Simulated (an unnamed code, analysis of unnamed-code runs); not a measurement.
# ScOF (P2_1/c): the host for defect calculations, part 2 of 3

Aim: the runs on the perfect crystal ScOF (P2_1/c) that a defect calculation needs first.

unnamed code; plane-wave PAW DFT, PBEsol; single point of the host's primitive cell on a dense mesh (the session's first sound run).

So far: The starting structure; Primitive cell on a dense mesh; Self-consistent run.

**4. Defect free supercell relaxed from its symmetric sites**

This cell, the one that will hold the defects, is built from the relaxed host. Its coarser k-points can move the atoms a little, so it is relaxed from the symmetric sites, as the reference for the test of stability.

This step: plane-wave PAW DFT, PBEsol; relaxation of the defect-free supercell from its symmetric sites (unnamed code).

Contents of pristine.symmetric/input.yaml:

```yaml
crystal:
  lattice:
    - [10.3075257872, 5.1244897808, -0.011161744]
    - [-10.3075257872, 10.2489795616, 0.011161744]
    - [-1.79849901, 0.0, 10.2705875396]
  atoms:
    - { symbol: Sc, position: [0.0545831014, 0.2087187413, 0.1440173305] }
    - { symbol: Sc, position: [0.3879164347, 0.0420520746, 0.1440173305] }
    - { symbol: Sc, position: [0.721249768, 0.375385408, 0.1440173305] }
    - { symbol: Sc, position: [0.0934306213, 0.4392949814, 0.1059826695] }
    - { symbol: Sc, position: [0.4267639547, 0.2726283146, 0.1059826695] }
    - { symbol: Sc, position: [0.760097288, 0.105961648, 0.1059826695] }
    - { symbol: Sc, position: [0.278750232, 0.124614592, 0.3559826695] }
    - { symbol: Sc, position: [0.6120835653, 0.4579479254, 0.3559826695] }
    - { symbol: Sc, position: [0.9454168986, 0.2912812587, 0.3559826695] }
    - { symbol: Sc, position: [0.239902712, 0.394038352, 0.3940173305] }
    - { symbol: Sc, position: [0.5732360453, 0.2273716854, 0.3940173305] }
    - { symbol: Sc, position: [0.9065693787, 0.0607050186, 0.3940173305] }
    - { symbol: O, position: [0.0966358396, 0.3247853996, 0.0059717716] }
    - { symbol: O, position: [0.4299691729, 0.1581187329, 0.0059717716] }
    - { symbol: O, position: [0.7633025062, 0.4914520662, 0.0059717716] }
    - { symbol: O, position: [0.2341685863, 0.0060190262, 0.2440282284] }
    - { symbol: O, position: [0.5675019196, 0.3393523596, 0.2440282284] }
    - { symbol: O, position: [0.9008352529, 0.1726856929, 0.2440282284] }
    - { symbol: O, position: [0.2366974938, 0.0085479338, 0.4940282284] }
    - { symbol: O, position: [0.5700308271, 0.3418812671, 0.4940282284] }
    - { symbol: O, position: [0.9033641604, 0.1752146004, 0.4940282284] }
    - { symbol: O, position: [0.0991647471, 0.3273143071, 0.2559717716] }
    - { symbol: O, position: [0.4324980804, 0.1606476404, 0.2559717716] }
    - { symbol: O, position: [0.7658314137, 0.4939809738, 0.2559717716] }
    - { symbol: F, position: [0.0899985098, 0.1186318309, 0.3295299615] }
    - { symbol: F, position: [0.4233318431, 0.4519651642, 0.3295299615] }
    - { symbol: F, position: [0.7566651764, 0.2852984976, 0.3295299615] }
    - { symbol: F, position: [0.2948429379, 0.2662096168, 0.4204700385] }
    - { symbol: F, position: [0.6281762713, 0.0995429501, 0.4204700385] }
    - { symbol: F, position: [0.9615096046, 0.4328762834, 0.4204700385] }
[... 108 atom lines left out ...]
    - { symbol: F, position: [0.2433348236, 0.7147015024, 0.6704700385] }
    - { symbol: F, position: [0.5766681569, 0.5480348358, 0.6704700385] }
    - { symbol: F, position: [0.9100014902, 0.8813681691, 0.6704700385] }
    - { symbol: F, position: [0.0384903954, 0.5671237166, 0.5795299615] }
    - { symbol: F, position: [0.3718237287, 0.9004570499, 0.5795299615] }
    - { symbol: F, position: [0.7051570621, 0.7337903832, 0.5795299615] }
basis:
  ecutwfc: 420
  xc_grid: 2
hamiltonian:
  xc: pbesol
kpoints:
  mp_grid: { grid: [1, 1, 1] }
scf:
  occupations: { method: fermi_dirac, width: 0.01 }
  max_iter: 80
output:
  forces: true
relax:
  f_tol: 0.01
  max_steps: 60
  escape_saddle: false
checkpoint:
  write: "../pristine.symmetric.run"
  compress: false
  write_wavefunctions: false
  write_every: 100000
```

Command:

```console
> dft run input.yaml --threads 4 --pin off --max-ram 15073MiB --backend cpu --events-out ev --progress --plain --runs-dir out
```

Numbers of over 12 decimals in the logs are rounded to 6 here.

The log of the run:

```text
[... repeated set-up lines and file paths are left out, and long positions are rounded to six places ...]
[...]
Crystal: 144 atoms, lattice volume = 1627.194 Å³
Basis set: ecut = 420 eV, 31801 PW (Γ), exchange–correlation on 160×200×144 points (8 copies of the dense FFT grid, shifted against one another)
Bands: 720, of which v1, the nominal top of the filled ones, is band 576 counted from 1 (575 counted from 0)
Symmetry: 24 space group operations
[...]
k-points: 1
[...]
SCF iter   1: F=—  HF=-166981.391379 eV  |F-HF|=—  |Δ(HF+E_count)|=         —  Δρ=1.68e-2  dr2=3.47e0  ethr=1.77e-3  ⟨swp⟩=4.0  Hψ=2602  notcnv=0  defer=55
[...]
SCF iter   7: F=-166980.524571 eV  HF=-166980.524569 eV  |F-HF|=1.20e-6  |Δ(HF+E_count)|=   3.41e-5  Δρ=8.72e-6  dr2=1.58e-6  ethr=2.17e-10  ⟨swp⟩=2.0  Hψ=2250  notcnv=0
SCF 1 converged in 7 iterations: F = -166980.524571 eV  dr2 = 1.58e-6
[...]
relax step   1: F+E_penalty+E_count = -166980.52457066 eV  Δ(F+E_penalty+E_count) = +0.000e0 eV  max|allowed force component| = 3.873e-3 eV/Å  Δτ_max = 0.0000 Å  (7 SCF iters, dr2 threshold 2.50e-6 eV, accepted)
[...]
iter 1 solved again at ethr=1.38e-10 eV; its pass at ethr=3.10e-3 eV (dr2=1.59e-6 eV) is discarded
[...]
SCF iter   4: F=-166980.524571 eV  HF=-166980.524571 eV  |F-HF|=4.95e-9  |Δ(HF+E_count)|=   5.61e-8  Δρ=1.08e-6  dr2=2.09e-8  ethr=8.68e-12  ⟨swp⟩=2.0  Hψ=2007  notcnv=0
SCF 2 converged in 4 iterations: F = -166980.524571 eV  dr2 = 2.09e-8
relax step   2: F+E_penalty+E_count = -166980.52457102 eV  Δ(F+E_penalty+E_count) = -3.646e-7 eV  max|allowed force component| = 3.891e-3 eV/Å  Δτ_max = 0.0000 Å  (4 SCF iters, accepted)
SCF converged after 4 iterations
Free energy (F): -166980.524571 eV
[...]
Internal energy: -166980.524571 eV  (E = F + TS)
E sigma→0 (E₀):  -166980.524571 eV
Fermi energy:    9.692185 eV
[...]
--- Forces (eV/Å), atoms counted from 1 ---
  atom   1  Sc    -0.00036878    -0.00197814    -0.00275306
  atom   2  Sc    -0.00036878    -0.00197814    -0.00275306
  atom   3  Sc    -0.00036878    -0.00197814    -0.00275306
  atom   4  Sc    -0.00066998    -0.00195833     0.00274519
  atom   5  Sc    -0.00066998    -0.00195833     0.00274519
  atom   6  Sc    -0.00066998    -0.00195833     0.00274519
  atom   7  Sc     0.00036878     0.00197814     0.00275306
  atom   8  Sc     0.00036878     0.00197814     0.00275306
  atom   9  Sc     0.00036878     0.00197814     0.00275306
  atom  10  Sc     0.00066998     0.00195833    -0.00274519
  atom  11  Sc     0.00066998     0.00195833    -0.00274519
  atom  12  Sc     0.00066998     0.00195833    -0.00274519
  atom  13  O     -0.00291833    -0.00035949    -0.00023228
  atom  14  O     -0.00291833    -0.00035949    -0.00023228
  atom  15  O     -0.00291833    -0.00035949    -0.00023228
  atom  16  O      0.00389108    -0.00113343     0.00242176
  atom  17  O      0.00389108    -0.00113343     0.00242176
  atom  18  O      0.00389108    -0.00113343     0.00242176
  atom  19  O      0.00291833     0.00035949     0.00023228
  atom  20  O      0.00291833     0.00035949     0.00023228
  atom  21  O      0.00291833     0.00035949     0.00023228
  atom  22  O     -0.00389108     0.00113343    -0.00242176
  atom  23  O     -0.00389108     0.00113343    -0.00242176
  atom  24  O     -0.00389108     0.00113343    -0.00242176
  atom  25  F      0.00209369    -0.00052220     0.00023943
  atom  26  F      0.00209369    -0.00052220     0.00023943
  atom  27  F      0.00209369    -0.00052220     0.00023943
  atom  28  F     -0.00182632     0.00020299    -0.00119796
  atom  29  F     -0.00182632     0.00020299    -0.00119796
  atom  30  F     -0.00182632     0.00020299    -0.00119796
  atom  31  F     -0.00209369     0.00052220    -0.00023943
  atom  32  F     -0.00209369     0.00052220    -0.00023943
  atom  33  F     -0.00209369     0.00052220    -0.00023943
  atom  34  F      0.00182632    -0.00020299     0.00119796
  atom  35  F      0.00182632    -0.00020299     0.00119796
  atom  36  F      0.00182632    -0.00020299     0.00119796
  atom  37  Sc    -0.00036878    -0.00197814    -0.00275306
  atom  38  Sc    -0.00036878    -0.00197814    -0.00275306
  atom  39  Sc    -0.00036878    -0.00197814    -0.00275306
  atom  40  Sc    -0.00066998    -0.00195833     0.00274519
[...]
atom 133  F      0.00209369    -0.00052220     0.00023943
  atom 134  F      0.00209369    -0.00052220     0.00023943
  atom 135  F      0.00209369    -0.00052220     0.00023943
  atom 136  F     -0.00182632     0.00020299    -0.00119796
  atom 137  F     -0.00182632     0.00020299    -0.00119796
  atom 138  F     -0.00182632     0.00020299    -0.00119796
  atom 139  F     -0.00209369     0.00052220    -0.00023943
  atom 140  F     -0.00209369     0.00052220    -0.00023943
  atom 141  F     -0.00209369     0.00052220    -0.00023943
  atom 142  F      0.00182632    -0.00020299     0.00119796
  atom 143  F      0.00182632    -0.00020299     0.00119796
  atom 144  F      0.00182632    -0.00020299     0.00119796
  max |Σ_I F_I| component: 1.58e-17 eV/Å
--- Relaxed structure (2 steps of the walk, 2 accepted, 0 SCFs on fresh bases) ---
  F+E_penalty+E_count = -166980.52457102 eV   max|allowed force component| = 3.891e-3 eV/Å
  atoms:
    - { symbol: Sc, position: [0.054583, 0.208719, 0.1440173305] }
    - { symbol: Sc, position: [0.387916, 0.042052, 0.1440173305] }
    - { symbol: Sc, position: [0.721250, 0.375385, 0.1440173305] }
    - { symbol: Sc, position: [0.093431, 0.439295, 0.1059826695] }
    - { symbol: Sc, position: [0.426764, 0.272628, 0.105983] }
    - { symbol: Sc, position: [0.760097288, 0.105962, 0.1059826695] }
    - { symbol: Sc, position: [0.278750, 0.124615, 0.3559826695] }
    - { symbol: Sc, position: [0.612084, 0.457948, 0.3559826695] }
    - { symbol: Sc, position: [0.945417, 0.291281, 0.355983] }
    - { symbol: Sc, position: [0.239903, 0.394038352, 0.3940173305] }
    - { symbol: Sc, position: [0.573236, 0.227372, 0.3940173305] }
    - { symbol: Sc, position: [0.906569, 0.060705, 0.3940173305] }
    - { symbol: O, position: [0.096636, 0.324785, 0.005972] }
    - { symbol: O, position: [0.4299691729, 0.158119, 0.0059717716] }
    - { symbol: O, position: [0.763303, 0.491452, 0.0059717716] }
    - { symbol: O, position: [0.234169, 0.006019, 0.244028] }
    - { symbol: O, position: [0.5675019196, 0.339352, 0.244028] }
    - { symbol: O, position: [0.900835, 0.172686, 0.2440282284] }
    - { symbol: O, position: [0.236697, 0.008548, 0.494028] }
    - { symbol: O, position: [0.570031, 0.341881, 0.494028] }
    - { symbol: O, position: [0.903364, 0.175215, 0.494028] }
    - { symbol: O, position: [0.099165, 0.3273143071, 0.255972] }
    - { symbol: O, position: [0.4324980804, 0.160648, 0.2559717716] }
    - { symbol: O, position: [0.765831, 0.493981, 0.2559717716] }
    - { symbol: F, position: [0.089999, 0.118632, 0.3295299615] }
    - { symbol: F, position: [0.423332, 0.451965, 0.3295299615] }
    - { symbol: F, position: [0.756665, 0.285298, 0.329530] }
    - { symbol: F, position: [0.294843, 0.266210, 0.420470] }
    - { symbol: F, position: [0.628176, 0.099543, 0.420470] }
    - { symbol: F, position: [0.961510, 0.432876, 0.420470] }
    - { symbol: F, position: [0.243335, 0.214702, 0.1704700385] }
    - { symbol: F, position: [0.5766681569, 0.048035, 0.170470] }
    - { symbol: F, position: [0.910001, 0.381368, 0.170470] }
    - { symbol: F, position: [0.0384903954, 0.067124, 0.079530] }
    - { symbol: F, position: [0.371824, 0.400457, 0.079530] }
    - { symbol: F, position: [0.705157, 0.233790, 0.0795299615] }
    - { symbol: Sc, position: [0.054583, 0.208719, 0.644017] }
    - { symbol: Sc, position: [0.3879164347, 0.042052, 0.6440173305] }
    - { symbol: Sc, position: [0.721250, 0.375385, 0.6440173305] }
    - { symbol: Sc, position: [0.093431, 0.439295, 0.605983] }
    - { symbol: Sc, position: [0.426764, 0.272628, 0.6059826695] }
    - { symbol: Sc, position: [0.760097288, 0.105962, 0.605983] }
    - { symbol: Sc, position: [0.278750, 0.124615, 0.855983] }
    - { symbol: Sc, position: [0.612084, 0.457948, 0.855983] }
    - { symbol: Sc, position: [0.945417, 0.291281, 0.855983] }
    - { symbol: Sc, position: [0.239903, 0.394038, 0.894017] }
    - { symbol: Sc, position: [0.573236, 0.227372, 0.894017] }
    - { symbol: Sc, position: [0.906569, 0.060705, 0.894017] }
    - { symbol: O, position: [0.096636, 0.324785, 0.5059717716] }
    - { symbol: O, position: [0.4299691729, 0.1581187329, 0.505972] }
    - { symbol: O, position: [0.763303, 0.491452, 0.505972] }
    - { symbol: O, position: [0.234169, 0.006019, 0.7440282284] }
    - { symbol: O, position: [0.5675019196, 0.339352, 0.7440282284] }
    - { symbol: O, position: [0.900835, 0.1726856929, 0.7440282284] }
    - { symbol: O, position: [0.236697, 0.008548, 0.9940282284] }
    - { symbol: O, position: [0.570031, 0.341881, 0.9940282284] }
    - { symbol: O, position: [0.903364, 0.175215, 0.994028] }
    - { symbol: O, position: [0.099165, 0.3273143071, 0.755972] }
    - { symbol: O, position: [0.4324980804, 0.160648, 0.755972] }
    - { symbol: O, position: [0.765831, 0.493981, 0.755972] }
    - { symbol: F, position: [0.089999, 0.118632, 0.8295299615] }
    - { symbol: F, position: [0.423332, 0.451965, 0.8295299615] }
    - { symbol: F, position: [0.756665, 0.285298, 0.8295299615] }
    - { symbol: F, position: [0.294843, 0.266210, 0.920470] }
    - { symbol: F, position: [0.628176, 0.099543, 0.920470] }
    - { symbol: F, position: [0.961510, 0.432876, 0.920470] }
    - { symbol: F, position: [0.243335, 0.214702, 0.670470] }
    - { symbol: F, position: [0.5766681569, 0.048035, 0.6704700385] }
    - { symbol: F, position: [0.910001, 0.381368, 0.6704700385] }
    - { symbol: F, position: [0.038490, 0.067124, 0.5795299615] }
    - { symbol: F, position: [0.371824, 0.400457, 0.5795299615] }
    - { symbol: F, position: [0.705157, 0.233790, 0.5795299615] }
    - { symbol: Sc, position: [0.054583, 0.708719, 0.1440173305] }
    - { symbol: Sc, position: [0.387916, 0.542052, 0.1440173305] }
    - { symbol: Sc, position: [0.721250, 0.875385, 0.1440173305] }
    - { symbol: Sc, position: [0.093431, 0.939295, 0.105983] }
    - { symbol: Sc, position: [0.426764, 0.772628, 0.1059826695] }
    - { symbol: Sc, position: [0.760097288, 0.605962, 0.105983] }
    - { symbol: Sc, position: [0.278750, 0.624615, 0.3559826695] }
    - { symbol: Sc, position: [0.612084, 0.957948, 0.3559826695] }
    - { symbol: Sc, position: [0.945417, 0.791281, 0.3559826695] }
    - { symbol: Sc, position: [0.239903, 0.894038352, 0.394017] }
    - { symbol: Sc, position: [0.573236, 0.727372, 0.3940173305] }
    - { symbol: Sc, position: [0.906569, 0.560705, 0.3940173305] }
    - { symbol: O, position: [0.096636, 0.824785, 0.0059717716] }
    - { symbol: O, position: [0.4299691729, 0.658119, 0.005972] }
    - { symbol: O, position: [0.763303, 0.991452, 0.005972] }
    - { symbol: O, position: [0.234169, 0.506019, 0.244028] }
    - { symbol: O, position: [0.567502, 0.839352, 0.244028] }
    - { symbol: O, position: [0.900835, 0.672686, 0.244028] }
    - { symbol: O, position: [0.236697, 0.508548, 0.494028] }
    - { symbol: O, position: [0.5700308271, 0.841881, 0.494028] }
    - { symbol: O, position: [0.903364, 0.675215, 0.494028] }
    - { symbol: O, position: [0.099165, 0.827314, 0.255972] }
    - { symbol: O, position: [0.432498, 0.660648, 0.255972] }
    - { symbol: O, position: [0.765831, 0.993981, 0.255972] }
    - { symbol: F, position: [0.089999, 0.6186318309, 0.3295299615] }
    - { symbol: F, position: [0.423332, 0.951965, 0.3295299615] }
    - { symbol: F, position: [0.756665, 0.785298, 0.3295299615] }
    - { symbol: F, position: [0.294843, 0.766210, 0.420470] }
    - { symbol: F, position: [0.628176, 0.599543, 0.420470] }
    - { symbol: F, position: [0.9615096046, 0.932876, 0.420470] }
    - { symbol: F, position: [0.243335, 0.714702, 0.1704700385] }
    - { symbol: F, position: [0.5766681569, 0.548035, 0.1704700385] }
    - { symbol: F, position: [0.910001, 0.881368, 0.1704700385] }
    - { symbol: F, position: [0.038490, 0.567124, 0.079530] }
    - { symbol: F, position: [0.371824, 0.900457, 0.079530] }
    - { symbol: F, position: [0.705157, 0.733790, 0.079530] }
    - { symbol: Sc, position: [0.054583, 0.708719, 0.644017] }
    - { symbol: Sc, position: [0.387916, 0.542052, 0.644017] }
    - { symbol: Sc, position: [0.721250, 0.875385, 0.644017] }
    - { symbol: Sc, position: [0.093431, 0.939295, 0.6059826695] }
    - { symbol: Sc, position: [0.426764, 0.772628, 0.605983] }
    - { symbol: Sc, position: [0.760097288, 0.605961648, 0.6059826695] }
    - { symbol: Sc, position: [0.278750, 0.624615, 0.855983] }
    - { symbol: Sc, position: [0.612084, 0.957948, 0.855983] }
    - { symbol: Sc, position: [0.945417, 0.791281, 0.855983] }
    - { symbol: Sc, position: [0.239903, 0.894038352, 0.894017] }
    - { symbol: Sc, position: [0.573236, 0.727372, 0.894017] }
    - { symbol: Sc, position: [0.906569, 0.560705, 0.894017] }
    - { symbol: O, position: [0.096636, 0.824785, 0.5059717716] }
    - { symbol: O, position: [0.4299691729, 0.658119, 0.5059717716] }
    - { symbol: O, position: [0.763303, 0.991452, 0.5059717716] }
    - { symbol: O, position: [0.234169, 0.506019, 0.7440282284] }
    - { symbol: O, position: [0.567502, 0.839352, 0.7440282284] }
    - { symbol: O, position: [0.900835, 0.672686, 0.7440282284] }
    - { symbol: O, position: [0.236697, 0.508548, 0.994028] }
    - { symbol: O, position: [0.5700308271, 0.8418812671, 0.994028] }
    - { symbol: O, position: [0.903364, 0.675215, 0.9940282284] }
    - { symbol: O, position: [0.099165, 0.827314, 0.755972] }
    - { symbol: O, position: [0.4324980804, 0.660648, 0.755972] }
    - { symbol: O, position: [0.765831, 0.993981, 0.755972] }
    - { symbol: F, position: [0.089999, 0.6186318309, 0.829530] }
    - { symbol: F, position: [0.423332, 0.951965, 0.829530] }
    - { symbol: F, position: [0.756665, 0.785298, 0.8295299615] }
    - { symbol: F, position: [0.294843, 0.766210, 0.920470] }
    - { symbol: F, position: [0.628176, 0.599543, 0.920470] }
    - { symbol: F, position: [0.961510, 0.932876, 0.920470] }
    - { symbol: F, position: [0.243335, 0.714702, 0.670470] }
    - { symbol: F, position: [0.576668, 0.548035, 0.670470] }
    - { symbol: F, position: [0.910001, 0.881368, 0.670470] }
    - { symbol: F, position: [0.038490, 0.567124, 0.579530] }
    - { symbol: F, position: [0.371824, 0.900457, 0.579530] }
    - { symbol: F, position: [0.705157, 0.733790, 0.5795299615] }
```

It took 63 s on 4 threads of Arm Neoverse V1, shared host; peak memory 2.9 GiB.

Hardly anything moved in the relaxation; the energy changed by under 0.2 meV an atom.

[end of part 2 of 3]

[Logs are printed without paths, hosts, clocks, repeated set-up lines and the standing remarks that a program may print on its own settings, such as how far it seeks lower states.]

[Hosts, paths, dates, database ids (printed as entryN), source tags and the programs' standing remarks are cut or masked in the printed files.]

[Runs of the host that timed out are not shown.]

[For some hosts the program warned that the k-mesh of the response run may be too coarse for force constants and the static dielectric constant; such warnings are not always shown.]
